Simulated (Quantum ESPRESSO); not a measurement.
# CaSe (Fm-3m): functionals and potentials for phonons, part 3 of 4

Wanted: the same phonon run on CaSe (Fm-3m) at several levels.

Quantum ESPRESSO 7.5; DFT LDA, scalar-relativistic, plane waves, GBRV ultrasoft pseudopotentials.

So far, mean static dielectric tensor (ions relaxed, fixed cell): step 6 (zone-centre analysis) 11.8.

The database entry behind the starting cell differs from later determinations by our own check (0.1 to 0.3 % short, probably kX units), so it need not match the best structure at ambient conditions.

## 9. Self-consistent run for the response, PBE, GBRV ultrasoft

Level of this step: DFT PBE, scalar-relativistic, plane waves, GBRV ultrasoft pseudopotentials (Quantum ESPRESSO).

File scf.in:

```
&control
   calculation = 'scf'
   prefix = 'x'
   outdir = './tmp'
   pseudo_dir = './pseudo'
   tprnfor = .true.
   tstress = .true.
/
&system
   ibrav = 0
   nat = 2
   ntyp = 2
   ecutwfc = 40.0
   ecutrho = 240.0
   occupations = 'fixed'
   nbnd = 10
/
&electrons
   conv_thr = 1.0d-12
   mixing_beta = 0.7
   electron_maxstep = 100
/
ATOMIC_SPECIES
 Ca     40.0780  Ca.upf
 Se     78.9710  Se.upf
CELL_PARAMETERS angstrom
     0.000000000    2.978764556    2.978764556
     2.978764556    0.000000000    2.978764556
     2.978764556    2.978764556    0.000000000
ATOMIC_POSITIONS crystal
 Ca     0.000000000   0.000000000   0.000000000
 Se     0.500000000   0.500000000   0.500000000
K_POINTS automatic
 8 8 8 0 0 0
```

On the command line:

```bash
$ OMP_NUM_THREADS=1 mpirun -n 4 pw.x -nk 4 -in scf.in > scf.out
```

The log of the run:

```text
[banners, grids, parts of the stress and lines that vanish by symmetry left out]
[banner, memory and clock lines left out]
Program PWSCF v.7.5

[...]
kinetic-energy cutoff     =      40.0000  Ry
     charge density cutoff     =     240.0000  Ry
     scf convergence threshold =      1.0E-12
[...]
Exchange-correlation= SLA  PW   PBE  PBE
                           (   1   4   3   4   0   0   0)
[...]
48 Sym. Ops., with inversion, found
[...]
number of k points=    29
[...]
End of self-consistent calculation
[...]
highest occupied, lowest unoccupied level (ev):     5.8031    7.8801
!    total energy              =    -118.82580517 Ry
[...]
convergence has been achieved in  10 iterations
[...]
atom    1 type  1   force =    -0.00000000   -0.00000000    0.00000000
     atom    2 type  2   force =    -0.00000000    0.00000000   -0.00000000
     Total force =     0.000000     Total SCF correction =     0.000000
[...]
total   stress  (Ry/bohr**3)                   (kbar)     P=       -0.06
[...]
XML data file, charge density, pseudopotentials, collected wavefunctions
```

Run time: 6.2 s. Hardware: 4 MPI ranks of Intel Xeon at 2.70GHz, shared host; 24 s of CPU time.

This step gave:

| Item | Value |
| --- | --- |
| pressure | -0.006000 GPa |

## 10. Linear response at Γ, PBE, GBRV ultrasoft

It starts from a fresh copy of the ground state of step 9.

File ph.in:

```
phonons
&inputph
   prefix = 'x'
   outdir = './tmp'
   fildyn = 'g.dyn'
   tr2_ph = 1.0d-18
   epsil = .true.
/
0.000000000000 0.000000000000 0.000000000000
```

On the command line:

```bash
$ OMP_NUM_THREADS=1 mpirun -n 4 ph.x -nk 4 -in ph.in > ph.out
```

The log of the run:

```text
[banners, grids, parts of the stress and lines that vanish by symmetry left out]
[banner, memory and clock lines left out]
Program PHONON v.7.5

[...]
Exchange-correlation= PBE
                           (   1   4   3   4   0   0   0)
[...]
kinetic-energy cut-off    =      40.0000  Ry
     charge density cut-off    =     240.0000  Ry
     convergence threshold     =      1.0E-18
[...]
Exchange-correlation= PBE
                           (   1   4   3   4   0   0   0)
[...]
q = (   0.0000000   0.0000000   0.0000000 )
     49 Sym.Ops. (with q -> -q+G )
     G cutoff =  385.2579  (  22227 G-vectors)     FFT grid: ( 40, 40, 40)
     G cutoff =  256.8386  (  12051 G-vectors)  smooth grid: ( 36, 36, 36)
     number of k points=    29
[...]
Mode symmetry, O_h (m-3m)  point group:
[...]
Dielectric constant
[...]
End of electric fields calculation
          Dielectric constant in cartesian axis
[...]
Ey  (        0.00000        2.37909       -0.00000 )
      Ez  (       -0.00000       -0.00000        2.37909 )
           atom    2  Se    Mean Z*:       -2.38452
      Ex  (       -2.38452        0.00000        0.00000 )
      Ey  (        0.00000       -2.38452        0.00000 )
      Ez  (        0.00000        0.00000       -2.38452 )
          Effective charges Sum: Mean:       -0.00543
[...]
Effective charges (d Force / dE) in cartesian axis with asr applied:
           atom    1  Ca    Mean Z*:        2.38180
[...]
atom    2  Se    Mean Z*:       -2.38180
[...]
q = (    0.000000000   0.000000000   0.000000000 )
[...]
freq (    1) =      -0.100066 [THz] =      -3.337834 [cm-1]
     freq (    2) =      -0.100066 [THz] =      -3.337834 [cm-1]
     freq (    3) =      -0.100066 [THz] =      -3.337834 [cm-1]
     freq (    4) =       5.073980 [THz] =     169.249745 [cm-1]
     freq (    5) =       5.073980 [THz] =     169.249745 [cm-1]
     freq (    6) =       5.073980 [THz] =     169.249745 [cm-1]
[...]
Mode symmetry, O_h (m-3m)  point group:
     freq (   1-   3) =         -3.3  [cm-1]   --> T_1u G_15  G_4- I
     freq (   4-   6) =        169.2  [cm-1]   --> T_1u G_15  G_4- I
```

Wall time 75 s (4 MPI ranks).

Numbers from this step:

- miss of the charge sum rule: 0.005430 e
- largest acoustic frequency at the zone centre before the sum rule: -3.34 cm⁻¹
- highest optical zone-centre mode (no LO-TO term): 169.2 cm⁻¹
- lowest optical zone-centre mode: 169.2 cm⁻¹
- mean high-frequency dielectric constant: 5.657
- largest Born charge in size (third of the trace): 2.385 e

Born charge (rows field, columns displacement), before the sum rule (e), principal values of the symmetric part by kind of site:

```csv
atom,atoms with these values,low,middle,high,mean
Ca1,1,2.38,2.38,2.38,2.38
Se2,1,-2.38,-2.38,-2.38,-2.38
```

In full for Ca1:

```
2.38 0.00 0.00
0.00 2.38 0.00
0.00 0.00 2.38
```

The acoustic modes at Γ come out as far as 3.3 cm⁻¹ from zero, where they should vanish, a small numerical error; the Born charges miss their sum rule by 0.0054 e, which is good.

## 11. Modes with the sum rule, PBE, GBRV ultrasoft

File dynmat.in:

```
&input
   fildyn = 'g.dyn'
   asr = 'simple'
   fileig = 'dynmat.eig'
   lperm = .true.
/
```

On the command line:

```bash
$ dynmat.x -in dynmat.in > dynmat.out
```

The log of the run:

```text
[banners, grids, parts of the stress and lines that vanish by symmetry left out]
[banner, memory and clock lines left out]
Program DYNMAT v.7.5

     Reading Dynamical Matrix from file g.dyn
     ...Force constants read
     ...epsilon and Z* read
     A direction for q was not specified:TO-LO splitting will be absent

     Polarizability (A^3 units)
     multiply by 0.391814 for Clausius-Mossotti correction
        19.588759    0.000000    0.000000
         0.000000   19.588759    0.000000
[...]
IR activities are in (D/A)^2/amu units

# mode   [cm-1]    [THz]      IR
    1     -0.00   -0.0000    0.0000
    2      0.00    0.0000    0.0000
    3      0.00    0.0000    0.0000
    4    169.27    5.0746    4.9230
    5    169.27    5.0746    4.9230
    6    169.27    5.0746    4.9230

Electronic dielectric permittivity tensor (relative, adimensional)
[...]
... with zone-center polar mode contributions
[...]
-0.000000   12.589078    0.000000
         0.000000    0.000000   12.589078
```

The job ended after 0.7 s (1 thread).

This step gave:

```yaml
highest_optical_zone_centre_mode_no_lo_to_term: 169.3 cm⁻¹
lowest_optical_zone_centre_mode: 169.3 cm⁻¹
mean_static_dielectric_constant: 12.59
```

Unit eigenvectors of the mass-weighted matrix after the sum rule; no LO-TO term. The modes at Γ (shares of kinetic energy by element, %):

| mode | frequency (cm⁻¹) | symmetry | Ca % | Se % |
| --- | --- | --- | --- | --- |
| 1 | 0.0 | acoustic | 34 | 66 |
| 2 | 0.0 | acoustic | 34 | 66 |
| 3 | 0.0 | acoustic | 34 | 66 |
| 4 | 169.3 | T1u | 66 | 34 |
| 5 | 169.3 | T1u | 66 | 34 |
| 6 | 169.3 | T1u | 66 | 34 |

With PBE and GBRV ultrasoft the highest optical mode lies at 169 cm⁻¹, -11.7 % from the first level, in a cell 8.8 % larger.

## 12. Check by a frozen phonon, PBE, GBRV ultrasoft

The atoms are moved along one mode, by 0.015 Å at most in any Cartesian component, and the restoring forces give its frequency without the response code: a check of the response kernel of this functional.

frozen.in, as its differences from scf.in of step 9:

```diff
@@ -6,3 +6,2 @@
    tprnfor = .true.
-   tstress = .true.
 /
@@ -18,3 +17,3 @@
 &electrons
-   conv_thr = 1.0d-12
+   conv_thr = 1.0d-11
    mixing_beta = 0.7
@@ -30,4 +29,4 @@
 ATOMIC_POSITIONS crystal
- Ca     0.000000000   0.000000000   0.000000000
- Se     0.500000000   0.500000000   0.500000000
+ Ca    -0.002517822   0.002517822   0.002517822
+ Se     0.501277706   0.498722294   0.498722294
 K_POINTS automatic
```

On the command line:

```bash
$ OMP_NUM_THREADS=1 mpirun -n 4 pw.x -nk 4 -in frozen.in > frozen.out
```

The log of the run:

```text
[banners, grids, parts of the stress and lines that vanish by symmetry left out]
[banner, memory and clock lines left out]
Program PWSCF v.7.5

     Message from routine setup:
     using ibrav=0 with symmetry is DISCOURAGED, use correct ibrav instead

     G-vector sticks info

     bravais-lattice index     =            0
     lattice parameter (alat)  =       7.9607  a.u.
     unit-cell volume          =     356.7263 (a.u.)^3
     number of atoms/cell      =            2
     number of atomic types    =            2
     number of electrons       =        16.00
     number of Kohn-Sham states=           10
     kinetic-energy cutoff     =      40.0000  Ry
     charge density cutoff     =     240.0000  Ry
     scf convergence threshold =      1.0E-11
     mixing beta               =       0.7000
     number of iterations used =            8  plain     mixing
     Exchange-correlation= SLA  PW   PBE  PBE
                           (   1   4   3   4   0   0   0)

     celldm(1)=   7.960678  celldm(2)=   0.000000  celldm(3)=   0.000000
     celldm(4)=   0.000000  celldm(5)=   0.000000  celldm(6)=   0.000000

     crystal axes: (cart. coord. in units of alat)
               a(1) = (   0.000000   0.707107   0.707107 )
               a(2) = (   0.707107   0.000000   0.707107 )
               a(3) = (   0.707107   0.707107   0.000000 )

     reciprocal axes: (cart. coord. in units 2 pi/alat)
               b(1) = ( -0.707107  0.707107  0.707107 )
               b(2) = (  0.707107 -0.707107  0.707107 )
               b(3) = (  0.707107  0.707107 -0.707107 )

     PseudoPot. # 1 for Ca read from file:
     ./pseudo/Ca.upf
     Pseudo is Ultrasoft + core correction, Zval = 10.0
     Using radial grid of  845 points,  6 beta functions with:
                l(1) =   0
                l(2) =   0
                l(3) =   1
                l(4) =   1
                l(5) =   2
                l(6) =   2
     Q(r) pseudized with  8 coefficients,  rinner =    1.500   1.500   1.500
                                                       1.500   1.500

     PseudoPot. # 2 for Se read from file:
     ./pseudo/Se.upf
     Pseudo is Ultrasoft + core correction, Zval =  6.0
     Using radial grid of  877 points,  6 beta functions with:
                l(1) =   0
                l(2) =   0
                l(3) =   1
                l(4) =   1
                l(5) =   2
                l(6) =   2
     Q(r) pseudized with  8 coefficients,  rinner =    1.300   1.300   1.300
                                                       1.300   1.300

     atomic species   valence    mass     pseudopotential
     Ca               10.00    40.07800     Ca( 1.00)
     Se                6.00    78.97100     Se( 1.00)

      8 Sym. Ops. (no inversion) found

   Cartesian axes

     site n.     atom                  positions (alat units)
         1        Ca     tau(   1) = (   0.0035607   0.0000000  -0.0000000  )
         2        Se     tau(   2) = (   0.7052998   0.7071068   0.7071068  )

     number of k points=    59
                       cart. coord. in units 2pi/alat
        k(    1) = (   0.0000000   0.0000000   0.0000000), wk =   0.0039062
        k(    2) = (   0.0883883   0.0883883  -0.0883883), wk =   0.0312500
        k(    3) = (   0.1767767   0.1767767  -0.1767767), wk =   0.0312500
        [... further k-points left out ...]

     Dense  grid:    22227 G-vectors     FFT dimensions: (  40,  40,  40)

     Smooth grid:    12051 G-vectors     FFT dimensions: (  36,  36,  36)

     Initial potential from superposition of free atoms

     starting charge      15.9945, renormalised to      16.0000
     Starting wfcs are   14 randomized atomic wfcs

     per-process dynamical memory:    35.9 Mb

     Self-consistent Calculation

     iteration #  1     ecut=    40.00 Ry     beta= 0.70
     Davidson diagonalization with overlap
     ethr =  1.00E-02,  avg # of iterations =  2.1

     Threshold (ethr) on eigenvalues was too large:
     Diagonalizing with lowered threshold

     Davidson diagonalization with overlap
     ethr =  3.22E-04,  avg # of iterations =  2.2

     total energy              =    -118.81294679 Ry
     estimated scf accuracy    <       0.04689237 Ry

     iteration #  2     ecut=    40.00 Ry     beta= 0.70
     Davidson diagonalization with overlap
     ethr =  2.93E-04,  avg # of iterations =  2.4

     total energy              =    -118.82336620 Ry
     estimated scf accuracy    <       0.00982945 Ry

     iteration #  3     ecut=    40.00 Ry     beta= 0.70
     Davidson diagonalization with overlap
     ethr =  6.14E-05,  avg # of iterations =  2.9

     total energy              =    -118.82567482 Ry
     estimated scf accuracy    <       0.00031659 Ry

     iteration #  4     ecut=    40.00 Ry     beta= 0.70
     Davidson diagonalization with overlap
     ethr =  1.98E-06,  avg # of iterations =  8.5

     total energy              =    -118.82573321 Ry
     estimated scf accuracy    <       0.00007007 Ry

     iteration #  5     ecut=    40.00 Ry     beta= 0.70
     Davidson diagonalization with overlap
     ethr =  4.38E-07,  avg # of iterations =  2.7

     total energy              =    -118.82574823 Ry
     estimated scf accuracy    <       0.00000056 Ry

     iteration #  6     ecut=    40.00 Ry     beta= 0.70
     Davidson diagonalization with overlap
     ethr =  3.49E-09,  avg # of iterations = 10.8

     total energy              =    -118.82575239 Ry
     estimated scf accuracy    <       0.00000056 Ry

     iteration #  7     ecut=    40.00 Ry     beta= 0.70
     Davidson diagonalization with overlap
     ethr =  3.49E-09,  avg # of iterations =  2.0

     total energy              =    -118.82575247 Ry
     estimated scf accuracy    <       0.00000002 Ry

     iteration #  8     ecut=    40.00 Ry     beta= 0.70
     Davidson diagonalization with overlap
     ethr =  1.01E-10,  avg # of iterations =  5.9

     total energy              =    -118.82575248 Ry
     estimated scf accuracy    <       0.00000004 Ry

     iteration #  9     ecut=    40.00 Ry     beta= 0.70
     Davidson diagonalization with overlap
     ethr =  1.01E-10,  avg # of iterations =  3.2

     total energy              =    -118.82575249 Ry
     estimated scf accuracy    <          2.1E-10 Ry

     iteration # 10     ecut=    40.00 Ry     beta= 0.70
     Davidson diagonalization with overlap
     ethr =  1.30E-12,  avg # of iterations =  6.2

     total energy              =    -118.82575249 Ry
     estimated scf accuracy    <          2.5E-10 Ry

     iteration # 11     ecut=    40.00 Ry     beta= 0.70
     Davidson diagonalization with overlap
     ethr =  1.30E-12,  avg # of iterations =  2.0

     total energy              =    -118.82575249 Ry
     estimated scf accuracy    <          4.3E-11 Ry

     iteration # 12     ecut=    40.00 Ry     beta= 0.70
     Davidson diagonalization with overlap
     ethr =  2.71E-13,  avg # of iterations =  3.2

     End of self-consistent calculation

          k = 0.0000 0.0000 0.0000 (  1471 PWs)   bands (ev):

   -34.0348 -15.0191 -15.0190 -15.0190  -5.9212   5.8018   5.8022   5.8022
     9.0333   9.5171

          k = 0.0884 0.0884-0.0884 (  1501 PWs)   bands (ev):

   -34.0339 -15.0344 -15.0201 -15.0200  -5.8338   5.0516   5.5742   5.5744
     9.3808   9.7210

     [... levels at further k-points left out ...]

     highest occupied, lowest unoccupied level (ev):     5.8022    7.8802

!    total energy              =    -118.82575249 Ry
     estimated scf accuracy    <          6.5E-14 Ry

     The total energy is the sum of the following terms:
     one-electron contribution =     -29.75122207 Ry
     hartree contribution      =      19.64174273 Ry
     xc contribution           =     -41.71608569 Ry
     ewald contribution        =     -67.00018745 Ry

     convergence has been achieved in  12 iterations

     Forces acting on atoms (cartesian axes, Ry/au):

     atom    1 type  1   force =    -0.00246737   -0.00000000    0.00000000
     atom    2 type  2   force =     0.00246737    0.00000000   -0.00000000

     Total force =     0.003489     Total SCF correction =     0.000000

     XML data file, charge density, pseudopotentials, collected wavefunctions
```

Run time: 9.2 s. Hardware: 4 MPI ranks; 36 s of CPU time.

This step gave:

| Property | Result |
| --- | --- |
| gap on the k-mesh | 2.078 eV |
| frequency from the forces | 169.4 cm⁻¹ |
| frequency from linear response | 169.3 cm⁻¹ |

The forces give 169.4 cm⁻¹ against 169.3 cm⁻¹ from linear response after the sum rule.

## 13. Modes along a direction of q (0 0 1)

File dynmat.in:

```
&input
   fildyn = 'g.dyn'
   asr = 'simple'
   fileig = 'dynmat.eig'
   q(1) = 0.0
   q(2) = 0.0
   q(3) = 1.0
/
```

On the command line:

```bash
$ dynmat.x -in dynmat.in > dynmat.out
```

The log of the run:

```text
[banner, memory and clock lines left out]
Program DYNMAT v.7.5

     Reading Dynamical Matrix from file g.dyn
     ...Force constants read
     ...epsilon and Z* read

     Polarizability (A^3 units)
     multiply by 0.391814 for Clausius-Mossotti correction
        19.588759    0.000000    0.000000
         0.000000   19.588759    0.000000
         0.000000    0.000000   19.588759

     IR activities are in (D/A)^2/amu units

# mode   [cm-1]    [THz]      IR
    1     -0.00   -0.0000    0.0000
    2      0.00    0.0000    0.0000
    3      0.00    0.0000    0.0000
    4    169.27    5.0746    4.9230
    5    169.27    5.0746    4.9230
    6    252.52    7.5704    4.9230
```

It took 0.67 s on 1 thread.

Read from the output:

```
highest mode moved by the LO-TO term : 252.5 cm⁻¹
```

Zone-centre frequencies as printed; negative means imaginary. Modes:

```csv
mode,frequency (cm⁻¹)
1,0
2,0
3,0
4,169.3
5,169.3
6,252.5
```

The field moves one mode, from 169 to 252 cm⁻¹; the others stay.

(Continued in part 4 of 4.)

[Host names and launcher messages were left out of these logs when they were recorded.]

[Logs are printed without paths, hosts, clocks, repeated set-up lines and the standing remarks that a program may print on its own settings, such as how far it seeks lower states.]

[Hosts, paths, dates, database ids (printed as entryN), source tags and the programs' standing remarks are cut or masked in the printed files.]
